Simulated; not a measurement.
# Fine-structure fields of an isolated Mn⁵⁺ ion of Ba₃Mn₂O₈ in 263 GHz EPR, field across the axis

In Ba₃Mn₂O₈ each Mn⁵⁺ ion has two d electrons and spin 1, and sits in an oxygen tetrahedron on a threefold axis. The ions are coupled in pairs. To measure the zero-field splitting of one ion, an experimenter dilutes manganese in a diamagnetic host with the same site geometry, such as the corresponding vanadate, and must know where to sweep the magnet. The table gives $g_\perp$ and $D$ from a calculation of the undiluted crystal, used here in place of those of the single ion. With these values and the field across the axis, where are the lowest, a middle and the highest allowed line?

| quantity | symbol | value | unit | origin |
| --- | --- | --- | --- | --- |
| g across the axis | $g_\perp$ | 1.9751 | – | computed [1] |
| zero-field splitting parameter, spin-orbit part | $D$ | 24.85 | GHz | computed [1] |
| spin | $S$ | 1.0 | – | computed [1] |
| microwave frequency | $\nu$ | 263 | GHz | chosen condition |

[1] Computed: unnamed code, PBEsol+U (U − J: Mn 2 eV), k mesh 3×3×3, smearing 0.01 eV, spin-orbit coupling added to a collinear run to the order of the response, parallel moments, positions as given in the measured cell.

Constants: $h$ = 6.6261×10⁻³⁴ J s; $\mu_B$ = 9.2740×10⁻²⁴ J/T; $\hbar$ = 1.0546×10⁻³⁴ J s.

## A student's solution (it contains a mistake)

> The frequency per field is
>
> $$\frac{g_\perp\mu_B}{\hbar}=\frac{1.9751\times9.2740\times10^{-24}}{1.0546\times10^{-34}}\times10^{-12}=0.17369\ \text{GHz/mT}.$$
>
> The centre field is $263/0.17369$ mT, about 1.5 T, and the splitting parameter in field units is $24.85/0.17369$ mT, about 0.14 T. To first order the lines lie half of this on either side of the centre, at about 1.4 T and 1.6 T. The second-order shift is only about 2 mT.

## Cycles, not radians

The microwave frequency $\nu$ counts cycles per second, so the photon energy is $h\nu$. Dividing by $\hbar$ gives an angular frequency, which is larger by $2\pi$, and the student's fields are too small by that factor.

A free electron resonates at 28 GHz per tesla, or 0.028 GHz/mT. An ion with $g$ near 2 must come close to this, and 0.17369 GHz/mT does not. The spacing of the lines relative to the centre field gives no warning, because the wrong factor cancels in that ratio.

## Levels quantised along the field

With $z$ along the crystal axis and the field along $x$,

$$H=g_\perp\mu_BB\,S_x+D\left[S_z^2-\frac{S(S+1)}{3}\right].$$

The Zeeman term is the larger, so let $M$ be the eigenvalue of $S_x$. The crystal's $S_z$ is then a transverse component, $S_z=(S_++S_-)/2$, where the ladder operators change $M$ by one. Since $S_+S_-+S_-S_+=2[S(S+1)-M^2]$ on a state $M$,

$$S_z^2=\frac{S(S+1)-M^2}{2}+\frac{S_+^2+S_-^2}{4}.$$

The first part is diagonal. Apart from a constant common to all levels, it gives the first-order energy

$$E_M=g_\perp\mu_BB\,M-\frac{DM^2}{2},$$

so the line $M\to M+1$ obeys $h\nu=g_\perp\mu_BB-D(M+\tfrac12)$.

The second part links $M$ to $M\pm2$. With the Zeeman energies alone in the denominators, and $Y=S(S+1)-M^2$, the second-order energy is

$$\frac{D^2}{16}\,\frac{(Y+M)(Y+3M-2)-(Y-M)(Y-3M-2)}{2g_\perp\mu_BB}.$$

The numerator of the second fraction multiplies out to $4M(2Y-1)$, hence

$$E_M^{(2)}=\frac{D^2M\,[2S(S+1)-2M^2-1]}{8g_\perp\mu_BB}.$$

Subtracting this for $M$ from its value for $M+1$ leaves the bracket $2S(S+1)-6M(M+1)-3$. Now set $B_0=h\nu/g_\perp\mu_B$ and $D'=D/g_\perp\mu_B$, with $D$ as an energy, and replace $B$ by $B_0$ in the small second-order term:

$$B=B_0+D'\left(M+\tfrac12\right)-\frac{D'^2\,[2S(S+1)-6M(M+1)-3]}{8B_0}.$$

Spin 1 has three levels and therefore two allowed lines, $-1\to0$ and $0\to1$. There is no middle line. For both lines the bracket equals 1.

## The two resonance fields

The factor $10^{-12}$ turns Hz/T into GHz/mT:

$$\frac{g_\perp\mu_B}{h}=\frac{1.9751\times9.2740\times10^{-24}}{6.6261\times10^{-34}}\times10^{-12}=0.027644\ \text{GHz/mT}.$$

This agrees with the free-electron check. The centre field and the splitting parameter, with $D$ given as a frequency, are

$$B_0=\frac{263}{0.027644}=9513.8\ \text{mT},\qquad D'=\frac{24.85}{0.027644}=898.9\ \text{mT}.$$

To first order the lines lie at

$$B_1^{(1)}=9513.8-0.5\times898.9=9064.3\ \text{mT},$$

$$B_2^{(1)}=9513.8+0.5\times898.9=9963.2\ \text{mT}.$$

The second-order term lowers both by

$$\frac{898.9^2}{8\times9513.8}=10.62\ \text{mT},$$

which gives

$$B_1=9064.3-10.62=9053.7\ \text{mT},$$

$$B_2=9963.2-10.62=9952.6\ \text{mT}.$$

For the tabulated $g_\perp$ and $D$, the lowest allowed line is thus at about 9.05 T and the highest at about 9.95 T.

## What the series leaves out

The reference uses the same $g_\perp$ and $D$. The 3×3 matrix of $H$ is diagonalised at a trial field, and the field is varied until the level difference equals $h\nu$. This tests the perturbation series, not the computed $D$.

| quantity | estimate | reference | unit | estimate less reference |
| --- | --- | --- | --- | --- |
| field of the line M = −1 → 0 | 9053.7 | 9053.2 (a) | mT | +0.50 |
| field of the line M = 0 → 1 | 9952.6 | 9953.1 (a) | mT | −0.50 |

(a) Exact diagonalisation of the 3×3 matrix, field found by a root search on the level difference.

The estimate is 0.50 mT too high for the lower line and 0.50 mT too low for the upper one. The cause can be shown, because the matrix is solvable by hand. The state $M=0$ stands alone at energy $D/3$. The states $M=\pm1$ are coupled by $D/2$ and lie at $-D/6\pm\sqrt{(g_\perp\mu_BB)^2+D^2/4}$. Setting the level differences equal to $h\nu$ and squaring gives

$$B^2=B_0^2\mp B_0D',$$

with the upper sign for $-1\to0$. Expanded,

$$B=B_0\mp\frac{D'}{2}-\frac{D'^2}{8B_0}\mp\frac{D'^3}{16B_0^2}-\dots$$

The last term written is the second-order shift times $D'/2B_0$, about 5% of 10.62 mT, or 0.5 mT. It is the error made by putting $B_0$ in the denominator in place of each line's own field.

## Planning the sweep and reading the spectrum

For planning, the weak point is $D$, not the series. The value used here was computed for the undiluted manganese crystal with all moments parallel. It is an energy of the whole crystal divided among its ions, so any anisotropic exchange between them is counted in, and the atomic positions are not those of the diluted host. It is also the spin-orbit part alone, without the spin-spin part. In a regular tetrahedron it would vanish, so it depends on how the oxygen cage is distorted, and that can differ in the host. Nothing here tests its size or its sign, and no margin of error can be given. The fields of 9.05 T and 9.95 T are therefore a worked example, not a forecast for the diluted ion. A measured $D$ of the ion in its host, where there is one, should be put into the formula before the magnet is set.

Without one, the sweep has to be wide. Doubling $D$ would move each line outward by roughly 0.4 to 0.5 T, while an error of 0.01 in $g_\perp$ would shift both by about 50 mT. A sweep from about 8 to 11 T holds both lines in these cases, whichever sign $D$ has. A smaller $D$ brings them inward, towards the centre field $B_0$; a much larger one would carry them out of the sweep. The manganese nucleus splits each line into six, spread over roughly 20 mT in the full calculation, so the fields above are centres of groups.

Once the lines are found, the formula is used in reverse, and the demands are stricter. The second-order shift cancels in the spacing, which gives $|D'|$ to about 0.1% for the $D$ used here. It does not cancel in the mean field: leaving it out would, for the same $D$, make $g_\perp$ too large by about 0.002. Both errors grow or shrink with the square of $D$. Reversing the sign of $D$ exchanges the two transitions but leaves the fields unchanged. The sign shows in the intensities at a few kelvin, where the $-1\to0$ line is the stronger; for positive $D$ that is the low-field line.

The two-line pattern belongs to the diluted ion, even though the $D$ put into it here was computed for the concentrated crystal. In the concentrated crystal, once many pairs are thermally excited, exchange and dipolar couplings merge the fine structure into one line, and these two fields no longer describe the spectrum.

Measured cost of this study's runs, whether or not they are used above (PBEsol+U, spin-polarised, Ba3Mn2O8, 13 atoms, k-mesh 3×3×3, cutoff 420 eV), all on 4 threads of Arm Neoverse V2, shared host:

| run | wall time |
| --- | --- |
| SCF, magnetic anisotropy and fields at the nuclei | 80 s |
| relaxation of atoms and fields at the nuclei | 20 s |

[Starting structures of one or more of these runs were taken from the Crystallography Open Database.]
